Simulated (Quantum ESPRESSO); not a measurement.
# Beryllium (P6_3/mmc): functionals and potentials for phonons, part 2 of 4

How much do the vibrations of Beryllium (P6_3/mmc) move from one level of theory to another?

Quantum ESPRESSO 7.5; DFT LDA, scalar-relativistic, plane waves, PseudoDojo norm-conserving pseudopotentials.

So far. Step 2 (A first look): No gap opens on this mesh, so smearing is kept; the start stands at -8.2 GPa. Step 4 (Ground state): The cell stands at 0.015 GPa, close enough for phonons.

**5. Zone-centre response**

At q = 0 one unit cell holds all displacements; symmetry groups them into irreducible representations that are solved one by one. With smeared occupations no response to a homogeneous field can be asked.

Input file ph.in:

```
phonons
&inputph
   prefix = 'x'
   outdir = './tmp'
   fildyn = 'g.dyn'
   tr2_ph = 1.0d-18
   alpha_mix(1) = 0.4
   nmix_ph = 8
/
0.000000000000 0.000000000000 0.000000000000
```

Started as:

```console
> OMP_NUM_THREADS=1 mpirun -n 4 ph.x -nk 4 -in ph.in > ph.out
```

The program printed:

```text
[banners, grids, parts of the stress and lines that vanish by symmetry left out]
[banner, memory and clock lines left out]
Program PHONON v.7.5

     ./tmp/x.save/

     IMPORTANT: XC functional enforced from input :
     Exchange-correlation= PW
                           (   1   4   0   0   0   0   0)
     Any further DFT definition will be discarded
     Please, verify this is what you really want

     G-vector sticks info

     Reading collected, re-writing distributed wavefunctions in ./tmp/

     Number and degeneracy of irreps per q-point
       N         xq(1)         xq(2)         xq(3)   N irreps
       1   0.000000000   0.000000000   0.000000000       4
        1   2   1   2

     Calculation of q =    0.0000000   0.0000000   0.0000000

     phonons

     bravais-lattice index     =            0
     lattice parameter (alat)  =       4.2057  a.u.
     unit-cell volume          =     102.0058 (a.u.)^3
     number of atoms/cell      =            2
     number of atomic types    =            1
     kinetic-energy cut-off    =      88.0000  Ry
     charge density cut-off    =     352.0000  Ry
     convergence threshold     =      1.0E-18
     beta                      =       0.4000
     number of iterations used =            8
     Exchange-correlation= PW
                           (   1   4   0   0   0   0   0)

     celldm(1)=    4.20566  celldm(2)=    0.00000  celldm(3)=    0.00000
     celldm(4)=    0.00000  celldm(5)=    0.00000  celldm(6)=    0.00000

     crystal axes: (cart. coord. in units of alat)
               a(1) = (  1.0000  0.0000  0.0000 )
               a(2) = ( -0.5000  0.8660  0.0000 )
               a(3) = (  0.0000  0.0000  1.5834 )

     reciprocal axes: (cart. coord. in units 2 pi/alat)
               b(1) = (  1.0000  0.5774 -0.0000 )
               b(2) = (  0.0000  1.1547  0.0000 )
               b(3) = (  0.0000 -0.0000  0.6315 )

     Atoms inside the unit cell:

     Cartesian axes

     site n.  atom      mass           positions (alat units)
        1  Be      9.0122   tau(    1) = (   -0.00000    0.57735    0.39585  )
        2  Be      9.0122   tau(    2) = (    0.50000    0.28868    1.18756  )

     Computing dynamical matrix for
                    q = (   0.0000000   0.0000000   0.0000000 )

     25 Sym.Ops. (with q -> -q+G )

     G cutoff =  157.7067  (  11439 G-vectors)     FFT grid: ( 25, 25, 40)

     number of k points=   264  Marzari-Vanderbilt smearing, width (Ry)=  0.0200

     PseudoPot. # 1 for Be read from file:
     ./pseudo/Be.upf
     Pseudo is Norm-conserving, Zval =  4.0
     Using radial grid of 1358 points,  4 beta functions with:
                l(1) =   0
                l(2) =   0
                l(3) =   1
                l(4) =   1

     Mode symmetry, D_6h(6/mmm) point group:

     Atomic displacements:
     There are    4 irreducible representations

     Representation     1      1 modes -  To be done

     Representation     2      2 modes -  To be done

     Representation     3      1 modes -  To be done

     Representation     4      2 modes -  To be done

     Alpha used in Ewald sum =   2.8000

     Representation #   1 mode #   1

     Self-consistent Calculation
      iter #   1   av.it.:   6.9
      thresh= 1.000E-02 alpha_mix =  0.400 |ddv_scf|^2 =  9.180E-05
      iter #   2   av.it.:   7.8
      thresh= 9.581E-04 alpha_mix =  0.400 |ddv_scf|^2 =  2.231E-06
      iter #   3   av.it.:   8.2
      thresh= 1.494E-04 alpha_mix =  0.400 |ddv_scf|^2 =  1.394E-07
      iter #   4   av.it.:   8.7
      thresh= 3.733E-05 alpha_mix =  0.400 |ddv_scf|^2 =  5.113E-11
      iter #   5   av.it.:   7.2
      thresh= 7.151E-07 alpha_mix =  0.400 |ddv_scf|^2 =  1.723E-11
      iter #   6   av.it.:   8.4
      thresh= 4.151E-07 alpha_mix =  0.400 |ddv_scf|^2 =  9.049E-16
      iter #   7   av.it.:   7.6
      thresh= 3.008E-09 alpha_mix =  0.400 |ddv_scf|^2 =  2.775E-16
      iter #   8   av.it.:   7.6
      thresh= 1.666E-09 alpha_mix =  0.400 |ddv_scf|^2 =  2.437E-20

     End of self-consistent calculation

     Convergence has been achieved

     Representation #   2 modes #   2   3

     Self-consistent Calculation
      iter #   1   av.it.:   6.2
      thresh= 1.000E-02 alpha_mix =  0.400 |ddv_scf|^2 =  1.193E-06
      iter #   2   av.it.:   8.7
      thresh= 1.092E-04 alpha_mix =  0.400 |ddv_scf|^2 =  3.361E-07
      iter #   3   av.it.:   9.4
      thresh= 5.797E-05 alpha_mix =  0.400 |ddv_scf|^2 =  4.322E-10
      iter #   4   av.it.:   9.2
      thresh= 2.079E-06 alpha_mix =  0.400 |ddv_scf|^2 =  1.125E-11
      iter #   5   av.it.:   9.0
      thresh= 3.355E-07 alpha_mix =  0.400 |ddv_scf|^2 =  2.006E-13
      iter #   6   av.it.:   9.3
      thresh= 4.479E-08 alpha_mix =  0.400 |ddv_scf|^2 =  8.941E-17
[...]
End of self-consistent calculation

     Convergence has been achieved

     Representation #   3 mode #   4

     Self-consistent Calculation
[...]
End of self-consistent calculation

     Convergence has been achieved

     Representation #   4 modes #   5   6

     Self-consistent Calculation
[...]
iter #   2   av.it.:   8.7
      thresh= 1.017E-04 alpha_mix =  0.400 |ddv_scf|^2 =  3.052E-07
      iter #   3   av.it.:   9.4
      thresh= 5.524E-05 alpha_mix =  0.400 |ddv_scf|^2 =  1.560E-10
      iter #   4   av.it.:   8.8
      thresh= 1.249E-06 alpha_mix =  0.400 |ddv_scf|^2 =  1.185E-11
      iter #   5   av.it.:   8.9
      thresh= 3.443E-07 alpha_mix =  0.400 |ddv_scf|^2 =  1.342E-13
      iter #   6   av.it.:   9.2
      thresh= 3.663E-08 alpha_mix =  0.400 |ddv_scf|^2 =  8.898E-17
      iter #   7   av.it.:   9.0
      thresh= 9.433E-10 alpha_mix =  0.400 |ddv_scf|^2 =  9.774E-18
      iter #   8   av.it.:   8.7
      thresh= 3.126E-10 alpha_mix =  0.400 |ddv_scf|^2 =  1.920E-21

     End of self-consistent calculation

     Convergence has been achieved

     Number of q in the star =    1
     List of q in the star:
          1   0.000000000   0.000000000   0.000000000

     Diagonalizing the dynamical matrix

     q = (    0.000000000   0.000000000   0.000000000 )

 **************************************************************************
     freq (    1) =       0.097908 [THz] =       3.265853 [cm-1]
     freq (    2) =       0.097908 [THz] =       3.265853 [cm-1]
     freq (    3) =       0.106859 [THz] =       3.564448 [cm-1]
     freq (    4) =      14.332795 [THz] =     478.090576 [cm-1]
     freq (    5) =      14.332795 [THz] =     478.090577 [cm-1]
     freq (    6) =      21.221456 [THz] =     707.871567 [cm-1]
 **************************************************************************

     Mode symmetry, D_6h(6/mmm) point group:

     freq (   1-   2) =          3.3  [cm-1]   --> E_1u            I
     freq (   3-   3) =          3.6  [cm-1]   --> A_2u            I
     freq (   4-   5) =        478.1  [cm-1]   --> E_2g            R
     freq (   6-   6) =        707.9  [cm-1]   --> B_1g
```

It took 81 s on 4 MPI ranks of Intel Xeon at 2.70GHz, shared host.

Numbers from this step:

```yaml
largest_acoustic_frequency_at_the_zone_centre_before_the_sum_rule: 3.56 cm⁻¹
highest_optical_zone_centre_mode_no_lo_to_term: 707.9 cm⁻¹
lowest_optical_zone_centre_mode: 478.1 cm⁻¹
```

The acoustic modes at Γ come out as far as 3.6 cm⁻¹ from zero, where they should vanish, a small numerical error.

**6. Modes with the sum rule**

A rigid shift of the crystal must cost nothing, but grids and finite bases break this; the acoustic sum rule is imposed before the matrix is diagonalised again.

Input file dynmat.in:

```
&input
   fildyn = 'g.dyn'
   asr = 'crystal'
   fileig = 'dynmat.eig'
/
```

Started as:

```console
> dynmat.x -in dynmat.in > dynmat.out
```

The program printed:

```text
[banner, memory and clock lines left out]
Program DYNMAT v.7.5

     Reading Dynamical Matrix from file g.dyn
     ...Force constants read
     ...epsilon and Z* not read (not found on file)
     Acoustic Sum Rule: || Z*(ASR) - Z*(orig)|| =    0.000000E+00
     Acoustic Sum Rule: ||dyn(ASR) - dyn(orig)||=    1.345978E-05
     A direction for q was not specified:TO-LO splitting will be absent

     Polarizability (A^3 units)
     multiply by 1.000000 for Clausius-Mossotti correction
         0.000000    0.000000    0.000000
         0.000000    0.000000    0.000000
         0.000000    0.000000    0.000000

     IR activities are in (D/A)^2/amu units

# mode   [cm-1]    [THz]      IR
    1     -0.00   -0.0000    0.0000
    2     -0.00   -0.0000    0.0000
    3      0.00    0.0000    0.0000
    4    478.09   14.3328    0.0000
    5    478.09   14.3328    0.0000
    6    707.87   21.2215    0.0000
```

The job ended after 0.74 s (1 thread).

Unit eigenvectors of the mass-weighted matrix after the sum rule; no LO-TO term. Modes at Γ:

```csv
mode,frequency (cm⁻¹),symmetry
1,0.0,acoustic
2,0.0,acoustic
3,0.0,acoustic
4,478.1,E2g
5,478.1,E2g
6,707.9,B1g
```

Displacements in mode 5 (478.1 cm⁻¹), the largest set to 1:
```
Be1  0.00  1.00  0.00
Be2  0.00 -1.00  0.00
```

Displacements in mode 6 (707.9 cm⁻¹), the largest set to 1:
```
Be1  0.00  0.00  1.00
Be2  0.00  0.00 -1.00
```

The rule moves no optical mode by more than 0.1 cm⁻¹.

**7. Relaxation, PBE, PseudoDojo NC**

Each level has its own equilibrium cell, and frequencies belong to that cell.

The potential files change with the level, under the same file names as before.

This step: DFT PBE, scalar-relativistic, plane waves, PseudoDojo norm-conserving pseudopotentials (Quantum ESPRESSO 7.5).

Input file relax.in:

```
&control
   calculation = 'vc-relax'
   prefix = 'x'
   outdir = './tmp'
   pseudo_dir = './pseudo'
   tprnfor = .true.
   tstress = .true.
   forc_conv_thr = 2.0d-05
   etot_conv_thr = 1.0d-07
   nstep = 40
/
&system
   ibrav = 0
   nat = 2
   ntyp = 1
   ecutwfc = 106
   occupations = 'smearing'
   smearing = 'mv'
   degauss = 0.02
/
&electrons
   conv_thr = 1.0d-11
   mixing_beta = 0.7
   electron_maxstep = 100
/
&ions
/
&cell
   press_conv_thr = 0.2
/
ATOMIC_SPECIES
 Be      9.0122  Be.upf
CELL_PARAMETERS angstrom
     2.225536819    0.000000000    0.000000000
    -1.112768410    1.927371422    0.000000000
     0.000000000    0.000000000    3.523936857
ATOMIC_POSITIONS crystal
 Be     0.333333333   0.666666667   0.250000000
 Be     0.666666667   0.333333333   0.750000000
K_POINTS automatic
 18 18 10 0 0 0
```

Started as:

```console
> OMP_NUM_THREADS=1 mpirun -n 4 pw.x -nk 4 -in relax.in > relax.out
```

The program printed:

```text
[banners, grids, parts of the stress and lines that vanish by symmetry left out]
[banner, memory and clock lines left out]
Program PWSCF v.7.5

[...]
kinetic-energy cutoff     =     106.0000  Ry
     charge density cutoff     =     424.0000  Ry
     scf convergence threshold =      1.0E-11
[...]
energy convergence thresh.=      1.0E-07
     force convergence thresh. =      2.0E-05
     press convergence thresh. =      2.0E-01
     Exchange-correlation= PBE
                           (   1   4   3   4   0   0   0)
[...]
24 Sym. Ops., with inversion, found (12 have fractional translation)
[...]
number of k points=   222  Marzari-Vanderbilt smearing, width (Ry)=  0.0200
[...]
End of self-consistent calculation
[...]
the Fermi energy is     9.4147 ev
!    total energy              =     -55.81779439 Ry
[...]
24 Sym. Ops., with inversion, found (12 have fractional translation)
[...]
number of k points=   222  Marzari-Vanderbilt smearing, width (Ry)=  0.0200
[...]
c_bands:  1 eigenvalues not converged
     c_bands:  1 eigenvalues not converged
     c_bands:  1 eigenvalues not converged
     c_bands:  1 eigenvalues not converged
     c_bands:  1 eigenvalues not converged
     c_bands:  1 eigenvalues not converged
[...]
End of self-consistent calculation
[...]
the Fermi energy is     8.8892 ev
!    total energy              =     -55.81903870 Ry
[...]
convergence has been achieved in   7 iterations
[...]
atom    1 type  1   force =     0.00000000    0.00000000   -0.00000000
     atom    2 type  1   force =    -0.00000000   -0.00000000    0.00000000
     Total force =     0.000000     Total SCF correction =     0.000000
[...]
total   stress  (Ry/bohr**3)                   (kbar)     P=       -0.04
[...]
XML data file, charge density, pseudopotentials, collected wavefunctions
```

Elapsed: 74 s, on 4 MPI ranks; 4.9 min of CPU time.

Step by step:

```csv
step,energy less that of the first step (eV),largest force (eV/Å),pressure (GPa),volume (Å³)
1,0.0000,0.0000,6.97,15.12
2,-0.0152,0.0000,2.08,15.66
3,-0.0168,0.0000,0.12,15.90
4,-0.0169,0.0000,0.00,15.92
5,-0.0169,0.0000,-0.01,15.92
6,-0.0169,0.0000,0.00,15.92
7,-0.0169,0.0000,0.00,15.92
```

```csv
"conventional cell, symmetrised",before,after,change
a (Å),2.226,2.266,+1.8 %
b (Å),2.226,2.266,+1.8 %
c (Å),3.524,3.581,+1.6 %
volume (Å³/atom),7.56,7.96,+5.3 %
```

The relaxed structure:

```
Be
1.0
     2.26589    0.00000    0.00000
    -1.13295    1.96232    0.00000
     0.00000    0.00000    3.58053
Be
2
Direct
  0.33333 0.66667 0.25000
  0.66667 0.33333 0.75000
```

Numbers from this step:

```yaml
volume_per_atom: 7.960 Å³
pressure: -0.004 GPa
```

The volume changes by +5.3 % from the cell with which this run began.

**8. Ground state, PBE, PseudoDojo NC**

Input file scf.in:

```
&control
   calculation = 'scf'
   prefix = 'x'
   outdir = './tmp'
   pseudo_dir = './pseudo'
   tprnfor = .true.
   tstress = .true.
/
&system
   ibrav = 0
   nat = 2
   ntyp = 1
   ecutwfc = 88.0
   occupations = 'smearing'
   smearing = 'mv'
   degauss = 0.02
/
&electrons
   conv_thr = 1.0d-12
   mixing_beta = 0.7
   electron_maxstep = 100
/
ATOMIC_SPECIES
 Be      9.0122  Be.upf
CELL_PARAMETERS angstrom
     2.265894162    0.000000000    0.000000000
    -1.132947081    1.962321906    0.000000000
     0.000000000    0.000000000    3.580527645
ATOMIC_POSITIONS crystal
 Be     0.333333333   0.666666667   0.250000000
 Be     0.666666667   0.333333333   0.750000000
K_POINTS automatic
 20 20 10 0 0 0
```

Started as:

```console
> OMP_NUM_THREADS=1 mpirun -n 4 pw.x -nk 4 -in scf.in > scf.out
```

The program printed:

```text
[banners, grids, parts of the stress and lines that vanish by symmetry left out]
[banner, memory and clock lines left out]
Program PWSCF v.7.5

[...]
kinetic-energy cutoff     =      88.0000  Ry
     charge density cutoff     =     352.0000  Ry
     scf convergence threshold =      1.0E-12
[...]
Exchange-correlation= PBE
                           (   1   4   3   4   0   0   0)
[...]
24 Sym. Ops., with inversion, found (12 have fractional translation)
[...]
number of k points=   264  Marzari-Vanderbilt smearing, width (Ry)=  0.0200
[...]
End of self-consistent calculation
[...]
the Fermi energy is     8.6548 ev
!    total energy              =     -55.81910388 Ry
[...]
convergence has been achieved in   6 iterations
[...]
atom    1 type  1   force =     0.00000000    0.00000000    0.00000000
     atom    2 type  1   force =    -0.00000000   -0.00000000    0.00000000
     Total force =     0.000000     Total SCF correction =     0.000000
[...]
total   stress  (Ry/bohr**3)                   (kbar)     P=        0.15
[...]
XML data file, charge density, pseudopotentials, collected wavefunctions
```

Wall time 11 s (4 MPI ranks).

Read from the output:

| Item | Value |
| --- | --- |
| pressure | 0.01467 GPa |

**9. Linear response at Γ, PBE, PseudoDojo NC**

It starts from a fresh copy of the ground state of step 8.

ph.in is that of step 5.

Started as:

```console
> OMP_NUM_THREADS=1 mpirun -n 4 ph.x -nk 4 -in ph.in > ph.out
```

The program printed:

```text
[banners, grids, parts of the stress and lines that vanish by symmetry left out]
[banner, memory and clock lines left out]
Program PHONON v.7.5

[...]
Exchange-correlation= PBE
                           (   1   4   3   4   0   0   0)
[...]
kinetic-energy cut-off    =      88.0000  Ry
     charge density cut-off    =     352.0000  Ry
     convergence threshold     =      1.0E-18
[...]
Exchange-correlation= PBE
                           (   1   4   3   4   0   0   0)
[...]
q = (   0.0000000   0.0000000   0.0000000 )
     25 Sym.Ops. (with q -> -q+G )
     G cutoff =  163.4782  (  11963 G-vectors)     FFT grid: ( 25, 25, 48)
     number of k points=   264  Marzari-Vanderbilt smearing, width (Ry)=  0.0200
[...]
Mode symmetry, D_6h(6/mmm) point group:
[...]
Representation #   1 mode #   1
[...]
End of self-consistent calculation
     Convergence has been achieved
     Representation #   2 modes #   2   3
[...]
End of self-consistent calculation
     Convergence has been achieved
     Representation #   3 mode #   4
[...]
End of self-consistent calculation
     Convergence has been achieved
     Representation #   4 modes #   5   6
[...]
End of self-consistent calculation
     Convergence has been achieved
[...]
q = (    0.000000000   0.000000000   0.000000000 )
[...]
freq (    1) =      -0.540537 [THz] =     -18.030383 [cm-1]
     freq (    2) =       1.042002 [THz] =      34.757438 [cm-1]
     freq (    3) =       1.042002 [THz] =      34.757438 [cm-1]
     freq (    4) =      13.871196 [THz] =     462.693291 [cm-1]
     freq (    5) =      13.871196 [THz] =     462.693292 [cm-1]
     freq (    6) =      20.571937 [THz] =     686.205967 [cm-1]
[...]
Mode symmetry, D_6h(6/mmm) point group:
     freq (   1-   1) =        -18.0  [cm-1]   --> A_2u            I
     freq (   2-   3) =         34.8  [cm-1]   --> E_1u            I
     freq (   4-   5) =        462.7  [cm-1]   --> E_2g            R
     freq (   6-   6) =        686.2  [cm-1]   --> B_1g
```

Wall time 78 s (4 MPI ranks); 5.1 min of CPU time.

This step gave:

| Item | Value |
| --- | --- |
| largest acoustic frequency at the zone centre before the sum rule | 34.76 cm⁻¹ |
| highest optical zone-centre mode (no LO-TO term) | 686.2 cm⁻¹ |
| lowest optical zone-centre mode | 462.7 cm⁻¹ |

The acoustic modes at Γ come out as far as 34.8 cm⁻¹ from zero, where they should vanish, a sizeable error of basis and grid.

**10. Modes with the sum rule, PBE, PseudoDojo NC**

dynmat.in is that of step 6.

Started as:

```console
> dynmat.x -in dynmat.in > dynmat.out
```

The program printed:

```text
[banner, memory and clock lines left out]
Program DYNMAT v.7.5

     Reading Dynamical Matrix from file g.dyn
     ...Force constants read
     ...epsilon and Z* not read (not found on file)
     Acoustic Sum Rule: || Z*(ASR) - Z*(orig)|| =    0.000000E+00
     Acoustic Sum Rule: ||dyn(ASR) - dyn(orig)||=    1.186265E-03
     A direction for q was not specified:TO-LO splitting will be absent

     Polarizability (A^3 units)
     multiply by 1.000000 for Clausius-Mossotti correction
         0.000000    0.000000    0.000000
         0.000000    0.000000    0.000000
         0.000000    0.000000    0.000000

     IR activities are in (D/A)^2/amu units

# mode   [cm-1]    [THz]      IR
    1     -0.00   -0.0000    0.0000
    2      0.00    0.0000    0.0000
    3      0.00    0.0000    0.0000
    4    462.69   13.8712    0.0000
    5    462.69   13.8712    0.0000
    6    686.21   20.5719    0.0000
```

It took 0.74 s on 1 thread.

Unit eigenvectors of the mass-weighted matrix after the sum rule; no LO-TO term. Modes at Γ:

```csv
mode,frequency (cm⁻¹),symmetry
1,0.0,acoustic
2,0.0,acoustic
3,0.0,acoustic
4,462.7,E2g
5,462.7,E2g
6,686.2,B1g
```

With PBE and PseudoDojo NC the highest optical mode lies at 686 cm⁻¹, -3.1 % from the first level, in a cell 5.3 % larger.

(Part 2 of 4 ends here.)

[Host names and launcher messages were left out of these logs when they were recorded.]

[Logs are printed without paths, hosts, clocks, repeated set-up lines and the standing remarks that a program may print on its own settings, such as how far it seeks lower states.]

[Hosts, paths, dates, database ids (printed as entryN), source tags and the programs' standing remarks are cut or masked in the printed files.]
